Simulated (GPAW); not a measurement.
**BeTe (F-43m): how ε∞ follows the gap**

The empty bands of BeTe (F-43m) are shifted up rigidly by Δ, and ε∞ is computed for each shift.

It takes space group F-43m (No. 216, cubic). Conventional cell: a = 5.540 Å, b = 5.540 Å, c = 5.540 Å, α = 90.00°, β = 90.00°, γ = 90.00°. Te on site c is surrounded by 4 Be at 2.40 Å. Be on site a is surrounded by 4 Te at 2.40 Å.

Method: GPAW 26.7.0, PBE, RPA, k-mesh 11×11×11, local fields up to 50 eV, Lorentzian half width 0.15 eV.

Launch of the response step: `OMP_NUM_THREADS=1 python df.py`. The series took 2.2 min in all, its band step included, on 1 thread of Arm Neoverse V1, with other jobs on the host.

```
Δ (eV)     ε∞
  0.00  7.038
  0.40  6.654
  0.80  6.318
  1.20  6.022
  1.60  5.758
  2.00      ?
```

With one effective transition at E₀ and fixed dipole strength, ε∞ − 1 = A/(E₀ + Δ), so 1/(ε∞ − 1) is linear in Δ.

Working, on the rows shown:

| x = Δ (eV) | y = 1/(ε∞ − 1) |
| --- | --- |
| 0 | 0.165618 |
| 0.4 | 0.176866 |
| 0.8 | 0.188041 |
| 1.2 | 0.199124 |
| 1.6 | 0.210172 |

Means: x̄ = 0.8, ȳ = 0.18796. Σ(x − x̄)(y − ȳ) = 0.04455, Σ(x − x̄)² = 1.6. Slope = 0.04455 / 1.6 = 0.02784; intercept = ȳ − slope · x̄ = 0.16569. Turned back into ε∞, the line misses the rows shown by at most 0.0027.

**Question.** Fill in the last column of the withheld row.

**Answer.** At x = 2 the line gives y = 0.22137, that is 5.517. The run gave 5.523, so the extrapolation is off by 0.0058, 0.4 % of the range in the table.

Refitted with all rows, the slope is 0.02774 and the intercept 0.16574. These give E₀ = intercept/slope = 6.0 eV, far above the least direct gap of 3.58 eV: most of the screening comes from transitions well over the edge. Over the first step ε∞ falls by 14 % per eV. The cell comes from an older database entry, whose edges can be off by a per cent or so. Excitons are left out; PBE gaps are as a rule too small. The values come from a sum over the points of one k-mesh and carry its error, which grows as the direct gap shrinks. Spin-orbit coupling is left out.

[Logs are printed without paths, hosts, clocks, repeated set-up lines and the standing remarks that a program may print on its own settings, such as how far it seeks lower states.]
